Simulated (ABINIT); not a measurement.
# Rhodium (Fm-3m): phonons and their coupling to the electrons, part 2 of 5

Wanted: the coupling constant λ of Rhodium (Fm-3m) at ambient pressure.

ABINIT 10.8.3; DFT PBEsol, scalar-relativistic, plane waves, PseudoDojo norm-conserving pseudopotentials.

So far. Step 3 (Relaxation): The volume changes by -1.0 % in this run and stands -1.0 % from the first cell. Step 4 (Self-consistent run for the response): The cell stands at -1.2 GPa: the relaxation ran with a smoothed and higher cutoff, and the difference is a stress of the finite basis. The relaxed cell has a = 3.783 Å (conventional setting).

The database entry behind the starting cell differs from later determinations by our own check (an axis about 0.2 % short against later determinations), so it need not match the best structure at ambient conditions.

## 5. Zone-centre response

At q = 0 one unit cell holds all displacements. The response is solved for single atoms along the cell's directions, and symmetry skips those that follow from others. The crystal is treated as a metal, which screens a static field, so no field response is asked.

File dfpt_gamma.abi:

```

# common to the responses
getwfk_filepath "gso_WFK"
kptopt 2
nqpt 1
qpt 0.0 0.0 0.0
asr 0
chneut 0

# displacements
rfphon 1
rfatpol 1 1
rfdir 1 1 1
tolvrs 1.0d-10
prtwf 0
prtpot 1

# basis, mesh and filling
ecut 40.0
ngkpt 12 12 12
nshiftk 1
shiftk 0.0 0.0 0.0
istwfk *1
occopt 7
tsmear 0.01
nband 15
nstep 100
diemac 1000000.0
prtebands 0
prtgsr 0

# cell and atoms
acell 3*1.0 Angstrom
rprim 
    0.0 1.891626812 1.891626812
    1.891626812 0.0 1.891626812
    1.891626812 1.891626812 0.0
ntypat 1
znucl 45
natom 1
typat 1
xred 
    0.0 0.0 0.0
pp_dirpath "./pseudo"
pseudos "Rh.upf"
```

Command:

```sh
OMP_NUM_THREADS=1 mpirun -n 4 abinit dfpt_gamma.abi > dfpt_gamma.log
```

Numbers of over 12 decimals in the logs are rounded to 6 here.

dfpt_gamma.abo, the main output file:

```text
[banners, grids, parts of the stress and lines that vanish by symmetry left out]
- input  file    -> dfpt_gamma.abi
- output file    -> dfpt_gamma.abo
- root for input  files -> dfpt_gammai
- root for output files -> dfpt_gammao

 Symmetries : space group Fm -3 m (#225); Bravais cF (face-center cubic)
================================================================================
 Values of the parameters that define the memory need of the present run (RF).
     intxc =       0      iscf =       7    lmnmax =       6     lnmax =       6
     mgfft =      30  mpssoang =       3    mqgrid =    3001     natom =       1
  nloc_mem =       1    nspden =       1   nspinor =       1    nsppol =       1
      nsym =      48    n1xccc =    2501    ntypat =       1    occopt =       7
   xclevel =       2
-    mband =          15        mffmem =           1         mkmem =         217
-   mkqmem =         217        mk1mem =         217           mpw =        1125
      nfft =       27000          nkpt =         868
- my_mband =          15
================================================================================
================================================================================

--------------------------------------------------------------------------------
------------- Echo of variables that govern the present computation ------------
--------------------------------------------------------------------------------
-
- outvars: echo of selected default values
-   iomode0 =  0 , fftalg0 =312 , wfoptalg0 =  0
-
- outvars: echo of global parameters not present in the input file
-  max_nthreads =    1
-
 -outvars: echo values of preprocessed input variables --------
            acell      1.8897261259E+00  1.8897261259E+00  1.8897261259E+00 Bohr
              amu      1.02905500E+02
              asr           0
           chneut           0
             ecut      4.00000000E+01 Hartree
-          fftalg         312
           istwfk        1    0    0    0    0    0    1    0    0    0
                         0    0    0    0    0    0    0    0    0    0
                         0    0    0    0    0    0    0    0    0    0
                         0    0    0    0    0    0    0    0    0    0
                         0    0    0    0    0    0    0    0    0    0
                       outvar_i_n : Printing only first  50 k-points.
              ixc     -116133
              kpt      0.00000000E+00  0.00000000E+00  0.00000000E+00
                       8.33333333E-02  0.00000000E+00  0.00000000E+00
                       1.66666667E-01  0.00000000E+00  0.00000000E+00
                       2.50000000E-01  0.00000000E+00  0.00000000E+00
                       [...]
                       outvar_i_n : Printing only first  50 k-points.
           kptopt           2
         kptrlatt       12    0    0      0   12    0      0    0   12
          kptrlen      6.06639343E+01
P           mkmem         217
P          mkqmem         217
P          mk1mem         217
            natom           1
            nband          15
           nbdbuf           2
            ngfft          30      30      30
             nkpt         868
             nqpt           1
            nstep         100
             nsym          48
           ntypat           1
              occ      2.000000  2.000000  2.000000  2.000000  2.000000  2.000000
                       2.000000  2.000000  1.000000  0.000000  0.000000  0.000000
                       0.000000  0.000000  0.000000
                       2.000000  2.000000  2.000000  2.000000  2.000000  2.000000
                       [...]
                       prtocc : prtvol=0, do not print more k-points.
           occopt           7
        optdriver           1
        prtebands           0
           prtgsr           0
           prtpot           1
            prtwf           0
           rfphon           1
            rprim      0.0000000000E+00  1.8916268120E+00  1.8916268120E+00
                       1.8916268120E+00  0.0000000000E+00  1.8916268120E+00
                       1.8916268120E+00  1.8916268120E+00  0.0000000000E+00
          spgroup         225
           symrel      1  0  0   0  1  0   0  0  1      -1  0  0   0 -1  0   0  0 -1
                       0 -1  1   0 -1  0   1 -1  0       0  1 -1   0  1  0  -1  1  0
                      -1  0  0  -1  0  1  -1  1  0       1  0  0   1  0 -1   1 -1  0
                       0  1 -1   1  0 -1   0  0 -1       0 -1  1  -1  0  1   0  0  1
                       [...]
           tolvrs      1.00000000E-10
            typat      1
              wtk        0.00058    0.00116    0.00116    0.00116    0.00116    0.00116
                         0.00058    0.00116    0.00116    0.00116    0.00116    0.00116
                         0.00116    0.00116    0.00116    0.00116    0.00116    0.00116
                         0.00116    0.00116    0.00116    0.00116    0.00116    0.00116
                       [...]
                       outvars : Printing only first  50 k-points.
            znucl       45.00000

================================================================================

 chkinp: Checking input parameters for consistency.

================================================================================
== DATASET  1 ==================================================================
-   mpi_nproc: 4, omp_nthreads: 1 (-1 if OMP is not activated)

--- !DatasetInfo
iteration_state: {dtset: 1, }
dimensions: {natom: 1, nkpt: 868, mband: 15, nsppol: 1, nspinor: 1, nspden: 1, mpw: 1125, }
cutoff_energies: {ecut:  40.0, pawecutdg:  -1.0, }
electrons: {nelect:   1.70000000E+01, charge:   0.00000000E+00, occopt:   7.00000000E+00, tsmear:   1.00000000E-02, }
meta: {optdriver: 1, rfphon: 1, }
...

 mkfilename: getwfk from: gso_WFK

 Real(R)+Recip(G) space primitive vectors, cartesian coordinates (Bohr,Bohr^-1):
 R(1)=  0.0000000  3.5746566  3.5746566  G(1)= -0.1398736  0.1398736  0.1398736
 R(2)=  3.5746566  0.0000000  3.5746566  G(2)=  0.1398736 -0.1398736  0.1398736
 R(3)=  3.5746566  3.5746566  0.0000000  G(3)=  0.1398736  0.1398736 -0.1398736
 Unit cell volume ucvol=  9.1355139E+01 bohr^3
 Angles (23,13,12)=  6.00000000E+01  6.00000000E+01  6.00000000E+01 degrees
 setup1 : take into account q-point for computing boxcut.

 getcut: wavevector=  0.0000  0.0000  0.0000  ngfft=  30  30  30
         ecut(hartree)=     40.000   => boxcut(ratio)=   2.08669

--- Pseudopotential description ------------------------------------------------
- pspini: atom type   1  psp file is ./pseudo/Rh.upf

   3.65704329E+02                                ecore*ucvol(ha*bohr**3)
--------------------------------------------------------------------------------

 ==>  initialize data related to q vector <==

 The list of irreducible perturbations for this q vector is:
    1)    idir= 1    ipert=   1

================================================================================

 The perturbation idir=   2  ipert=   1 is
 symmetric of a previously calculated perturbation.
 So, its SCF calculation is not needed.

 The perturbation idir=   3  ipert=   1 is
 symmetric of a previously calculated perturbation.
 So, its SCF calculation is not needed.

--------------------------------------------------------------------------------
 Perturbation wavevector (in red.coord.)   0.000000  0.000000  0.000000
 Perturbation : displacement of atom   1   along direction   1
 Found     4 symmetries that leave the perturbation invariant.
 symkpt : the number of k-points, thanks to the symmetries,
 is reduced to   280 .

--------------------------------------------------------------------------------

--------------------------------------------------------------------------------

 dfpt_looppert : total number of electrons, from k and k+q
  fully or partially occupied states are    1.700000E+01 and    1.700000E+01.
 Initialisation of the first-order wave-functions :
  ireadwf=   0

--- !BeginCycle
iteration_state: {dtset: 1, }
solver: {iscf: 7, nstep: 100, nline: 4, wfoptalg: 0, }
tolerances: {tolvrs: 1.00E-10, }
...

     iter   2DEtotal(Ha)        deltaE(Ha) residm    vres2
-ETOT  1  0.907605     -3.716E+03 1.532E+01 7.694E+02
 ETOT  2  1.45395384097924E-02 -8.931E-01 1.920E-01 3.044E+01
 ETOT  3  6.04597362382719E-04 -1.393E-02 1.477E-03 1.067E+00
 ETOT  4  9.26919242942859E-05 -5.119E-04 2.083E-04 2.685E-03
 ETOT  5  9.09685878127675E-05 -1.723E-06 7.115E-06 3.101E-05
 ETOT  6  9.09645737579012E-05 -4.014E-09 8.829E-07 1.744E-05
 ETOT  7  9.09559540218652E-05 -8.620E-09 3.375E-08 1.068E-07
 ETOT  8  9.09558894477414E-05 -6.457E-11 4.026E-09 1.119E-10
 ETOT  9  9.09559080923827E-05  1.864E-11 1.600E-10 6.485E-12

 At SCF step    9       vres2   =  6.48E-12 < tolvrs=  1.00E-10 =>converged.
================================================================================

 ----iterations are completed or convergence reached----

 Mean square residual over all n,k,spin=   50.191E-15; max=  16.004E-11

 Thirteen components of 2nd-order total energy (hartree) are
 1,2,3: 0th-order hamiltonian combined with 1st-order wavefunctions
     kin0=   3.59654767E+03 eigvalue=   8.82101037E+00  local=  -2.26025486E+03
 4,5,6: 1st-order hamiltonian combined with 1st and 0th-order wfs
 loc psp =  -3.79643502E+03  Hartree=   9.62002065E+02     xc=  -1.84379939E+02
 note that "loc psp" includes a xc core correction that could be resolved
 7,8,9: eventually, occupation + non-local contributions
    edocc=   2.94161738E+02     enl0=   1.30030444E+03   enl1=  -3.63796923E+03
 1-9 gives the relaxation energy (to be shifted if some occ is /=2.0)
   erelax=  -3.71720213E+03
 10,11,12 Non-relaxation  contributions : frozen-wavefunctions and Ewald
 fr.local=   1.94922218E+03 fr.nonlo=   1.81898569E+03  Ewald=   0.00000000E+00
 13,14 Frozen wf xc core corrections (1) and (2)
 frxc 1  =  -3.80116858E+02  frxc 2 =   3.29111207E+02
 Resulting in :
 2DEtotal=    0.9095590809E-04 Ha. Also 2DEtotal=    0.247503634646E-02 eV
    (2DErelax=   -3.7172021280E+03 Ha. 2DEnonrelax=    3.7172022190E+03 Ha)
    (  non-var. 2DEtotal :    9.0697575217E-05 Ha)

================================================================================

 ---- first-order wavefunction calculations are completed ----

 ==> Compute Derivative Database <==

  2nd-order matrix (non-cartesian coordinates, masses not included,
   asr not included )
     j1       j2             matrix element
  dir pert dir pert     real part     imaginary part

   1    1   1    1         0.0000906887         0.0000000000
   1    1   2    1         0.0000453443         0.0000000000
   1    1   3    1         0.0000453443         0.0000000000
   1    1   2    3         0.0000000000         0.0000000000
   1    1   3    3         0.0000000000         0.0000000000

   2    1   1    1         0.0000453443         0.0000000000
   2    1   2    1         0.0000906887         0.0000000000
   2    1   3    1         0.0000453443         0.0000000000
   2    1   1    3         0.0000000000         0.0000000000
   2    1   3    3         0.0000000000         0.0000000000

   3    1   1    1         0.0000453443         0.0000000000
   3    1   2    1         0.0000453443         0.0000000000
   3    1   3    1         0.0000906887         0.0000000000
   3    1   1    3         0.0000000000         0.0000000000
   3    1   2    3         0.0000000000         0.0000000000

   1    3   2    1         0.0000000000         0.0000000000
   1    3   3    1         0.0000000000         0.0000000000

   2    3   1    1         0.0000000000         0.0000000000
   2    3   3    1         0.0000000000         0.0000000000

   3    3   1    1         0.0000000000         0.0000000000
   3    3   2    1         0.0000000000         0.0000000000

  Dynamical matrix, in cartesian coordinates,
   if specified in the inputs, asr has been imposed
     j1       j2             matrix element
  dir pert dir pert     real part    imaginary part

   1    1   1    1         0.0000035486         0.0000000000
   1    1   2    1        -0.0000000000         0.0000000000
   1    1   3    1        -0.0000000000         0.0000000000

   2    1   1    1        -0.0000000000         0.0000000000
   2    1   2    1         0.0000035486         0.0000000000
   2    1   3    1         0.0000000000         0.0000000000

   3    1   1    1        -0.0000000000         0.0000000000
   3    1   2    1         0.0000000000         0.0000000000
   3    1   3    1         0.0000035486         0.0000000000

  Phonon wavevector (reduced coordinates) :  0.00000  0.00000  0.00000
 Phonon energies in Hartree :
   4.349385E-06  4.349385E-06  4.349385E-06
 Phonon frequencies in cm-1    :
-  9.545796E-01  9.545796E-01  9.545797E-01

== END DATASET(S) ==============================================================
================================================================================

 -outvars: echo values of variables after computation
            acell      1.8897261259E+00  1.8897261259E+00  1.8897261259E+00 Bohr
           etotal      9.0955908092E-05
            fcart      0.0000000000E+00  0.0000000000E+00  0.0000000000E+00
           strten      0.0000000000E+00  0.0000000000E+00  0.0000000000E+00
================================================================================
```

Elapsed: 40 s, on 4 MPI ranks of Arm Neoverse V1, shared host.

With one atom there are acoustic modes alone, which should vanish; they come out at 0.95 cm⁻¹ in size, the error that the sum rule removes later.

## 6. Linear response on the mesh

Linear response treats each wavevector of the 4×4×4 mesh in the unit cell; the first-order potentials are kept for the electron-phonon matrix elements.

File dfpt_q.abi:

```
ndtset 7

# wavevectors
qpt1 0.25 0.0 0.0
qpt2 0.5 0.0 0.0
qpt3 0.25 0.25 0.0
qpt4 0.5 0.25 0.0
qpt5 -0.25 0.25 0.0
qpt6 0.5 0.5 0.0
qpt7 -0.25 0.5 0.25

# displacements
getwfk_filepath "gso_WFK"
getwfq_filepath "gso_WFK"
kptopt 3
nqpt 1
rfphon 1
rfatpol 1 1
rfdir 1 1 1
tolvrs 1.0d-10
prtwf 0
prtpot 1

# basis, mesh and filling
ecut 40.0
ngkpt 12 12 12
nshiftk 1
shiftk 0.0 0.0 0.0
istwfk *1
occopt 7
tsmear 0.01
nband 15
nstep 100
diemac 1000000.0
prtebands 0
prtgsr 0

# cell and atoms
acell 3*1.0 Angstrom
rprim 
    0.0 1.891626812 1.891626812
    1.891626812 0.0 1.891626812
    1.891626812 1.891626812 0.0
ntypat 1
znucl 45
natom 1
typat 1
xred 
    0.0 0.0 0.0
pp_dirpath "./pseudo"
pseudos "Rh.upf"
```

Command:

```sh
OMP_NUM_THREADS=1 mpirun -n 4 abinit dfpt_q.abi > dfpt_q.log
```

dfpt_q.abo, the main output file:

```text
[banners, grids, parts of the stress and lines that vanish by symmetry left out]
- input  file    -> dfpt_q.abi
- output file    -> dfpt_q.abo
- root for input  files -> dfpt_qi
[...]
DATASET    1 : space group Fm -3 m (#225); Bravais cF (face-center cubic)
[...]
nfft =       27000          nkpt =        1728
[...]
DATASET    2 : space group Fm -3 m (#225); Bravais cF (face-center cubic)
[...]
nfft =       27000          nkpt =        1728
[...]
DATASET    3 : space group Fm -3 m (#225); Bravais cF (face-center cubic)
[...]
nfft =       27000          nkpt =        1728
[...]
DATASET    4 : space group Fm -3 m (#225); Bravais cF (face-center cubic)
[...]
nfft =       27000          nkpt =        1728
[...]
DATASET    5 : space group Fm -3 m (#225); Bravais cF (face-center cubic)
[...]
nfft =       27000          nkpt =        1728
[...]
DATASET    6 : space group Fm -3 m (#225); Bravais cF (face-center cubic)
[...]
nfft =       27000          nkpt =        1728
[...]
DATASET    7 : space group Fm -3 m (#225); Bravais cF (face-center cubic)
[...]
nfft =       27000          nkpt =        1728
[...]
== DATASET  1 ==================================================================
[...]
cutoff_energies: {ecut:  40.0, pawecutdg:  -1.0, }
[...]
Perturbation : displacement of atom   1   along direction   1
[...]
-ETOT  1   4.014054     -4.367E+03 1.725E+01 2.772E+03
 ETOT  2   9.406866      5.393E+00 1.095E-01 1.377E+05
 ETOT  3   3.817215     -5.590E+00 2.145E-03 1.468E+04
 ETOT  4   3.125207     -6.920E-01 2.210E-04 4.298E+02
 ETOT  5   3.104878     -2.033E-02 3.831E-06 8.273E+00
[...]
At SCF step   13       vres2   =  6.41E-11 < tolvrs=  1.00E-10 =>converged.
[...]
Perturbation : displacement of atom   1   along direction   2
[...]
-ETOT  1   1.955047     -3.739E+03 1.570E+01 8.203E+02
[...]
At SCF step   13       vres2   =  1.50E-11 < tolvrs=  1.00E-10 =>converged.
[...]
Phonon wavevector (reduced coordinates) :  0.25000  0.00000  0.00000
 Phonon energies in Hartree :
[...]
Phonon frequencies in cm-1    :
-  1.023370E+02  1.023370E+02  2.038501E+02
[...]
== DATASET  2 ==================================================================
[...]
cutoff_energies: {ecut:  40.0, pawecutdg:  -1.0, }
[...]
Perturbation : displacement of atom   1   along direction   1
[...]
-ETOT  1   5.685380     -4.342E+03 1.755E+01 1.413E+03
[...]
At SCF step   12       vres2   =  2.61E-12 < tolvrs=  1.00E-10 =>converged.
[...]
Perturbation : displacement of atom   1   along direction   2
[...]
-ETOT  1   2.922341     -3.761E+03 1.611E+01 7.168E+02
[...]
At SCF step   10       vres2   =  2.69E-13 < tolvrs=  1.00E-10 =>converged.
[...]
Phonon wavevector (reduced coordinates) :  0.50000  0.00000  0.00000
 Phonon energies in Hartree :
[...]
Phonon frequencies in cm-1    :
-  1.434151E+02  1.434151E+02  2.493251E+02
[...]
== DATASET  3 ==================================================================
[...]
cutoff_energies: {ecut:  40.0, pawecutdg:  -1.0, }
[...]
Perturbation : displacement of atom   1   along direction   1
[...]
-ETOT  1   4.251465     -4.181E+03 1.617E+01 4.201E+03
[...]
Phonon wavevector (reduced coordinates) :  0.25000  0.25000  0.00000
 Phonon energies in Hartree :
[...]
Phonon frequencies in cm-1    :
-  1.396049E+02  1.396049E+02  2.129148E+02
[...]
== DATASET  4 ==================================================================
[...]
cutoff_energies: {ecut:  40.0, pawecutdg:  -1.0, }
[...]
Perturbation : displacement of atom   1   along direction   1
[...]
-ETOT  1   5.520508     -4.252E+03 1.731E+01 3.740E+02
[...]
Perturbation : displacement of atom   1   along direction   2
[...]
-ETOT  1   4.366916     -3.953E+03 1.778E+01 1.153E+03
[...]
Perturbation : displacement of atom   1   along direction   3
[...]
-ETOT  1   3.656214     -3.818E+03 1.588E+01 6.422E+02
[...]
Phonon wavevector (reduced coordinates) :  0.50000  0.25000  0.00000
 Phonon energies in Hartree :
[...]
Phonon frequencies in cm-1    :
-  1.681620E+02  1.842663E+02  2.327608E+02
[...]
== DATASET  5 ==================================================================
[...]
cutoff_energies: {ecut:  40.0, pawecutdg:  -1.0, }
[...]
Perturbation : displacement of atom   1   along direction   1
[...]
-ETOT  1   4.185733     -4.025E+03 1.659E+01 4.230E+02
[...]
Perturbation : displacement of atom   1   along direction   3
[...]
-ETOT  1   2.963754     -3.762E+03 1.569E+01 7.448E+02
[...]
Phonon wavevector (reduced coordinates) : -0.25000  0.25000  0.00000
 Phonon energies in Hartree :
[...]
Phonon frequencies in cm-1    :
-  1.447777E+02  1.757226E+02  2.307724E+02
[...]
== DATASET  6 ==================================================================
[...]
cutoff_energies: {ecut:  40.0, pawecutdg:  -1.0, }
[...]
Perturbation : displacement of atom   1   along direction   1
[...]
-ETOT  1   5.451571     -4.138E+03 1.701E+01 5.239E+02
[...]
Phonon wavevector (reduced coordinates) :  0.50000  0.50000  0.00000
 Phonon energies in Hartree :
[...]
Phonon frequencies in cm-1    :
-  1.904052E+02  1.904052E+02  2.403249E+02
[...]
== DATASET  7 ==================================================================
[...]
cutoff_energies: {ecut:  40.0, pawecutdg:  -1.0, }
[...]
Perturbation : displacement of atom   1   along direction   1
[...]
-ETOT  1   4.738265     -4.019E+03 1.722E+01 2.303E+02
[...]
At SCF step   11       vres2   =  7.08E-11 < tolvrs=  1.00E-10 =>converged.
[...]
Perturbation : displacement of atom   1   along direction   2
[...]
-ETOT  1   5.063808     -4.114E+03 1.698E+01 9.069E+01
[...]
ETOT 10   4.362085      8.367E-11 1.375E-14 3.420E-08
 ETOT 11   4.362085     -4.002E-11 1.268E-15 6.287E-13
 At SCF step   11       vres2   =  6.29E-13 < tolvrs=  1.00E-10 =>converged.
[...]
Phonon wavevector (reduced coordinates) : -0.25000  0.50000  0.25000
 Phonon energies in Hartree :
[...]
Phonon frequencies in cm-1    :
-  1.910854E+02  2.093514E+02  2.093514E+02
[...]
fcart7     0.0000000000E+00  0.0000000000E+00  0.0000000000E+00
       
================================================================================
```

It took 55 min on 4 MPI ranks; 3.7 h of CPU time.

Read from the output:

```
lowest mode on the q mesh (acoustic ones at the zone centre apart) : 102.3 cm⁻¹
```

Frequencies (cm⁻¹) before the sum rule at the irreducible wavevectors but Γ, which is solved apart; negative means imaginary. Frequencies by wavevector:

| q (fractions) | star | mode 1 | mode 2 | mode 3 |
| --- | --- | --- | --- | --- |
| 0.25 0 0 | 8 | 102.3 | 102.3 | 203.8 |
| 0.5 0 0 | 4 | 143.4 | 143.4 | 249.3 |
| 0.25 0.25 0 | 6 | 139.6 | 139.6 | 212.9 |
| 0.5 0.25 0 | 24 | 168.2 | 184.3 | 232.8 |
| -0.25 0.25 0 | 12 | 144.8 | 175.7 | 230.8 |
| 0.5 0.5 0 | 3 | 190.4 | 190.4 | 240.3 |
| -0.25 0.5 0.25 | 6 | 191.1 | 209.3 | 209.3 |

(Continued in part 3 of 5.)

[Host names and launcher messages were left out of these logs when they were recorded.]

[Logs are printed without paths, hosts, clocks, repeated set-up lines and the standing remarks that a program may print on its own settings, such as how far it seeks lower states.]

[Hosts, paths, dates, database ids (printed as entryN), source tags and the programs' standing remarks are cut or masked in the printed files.]
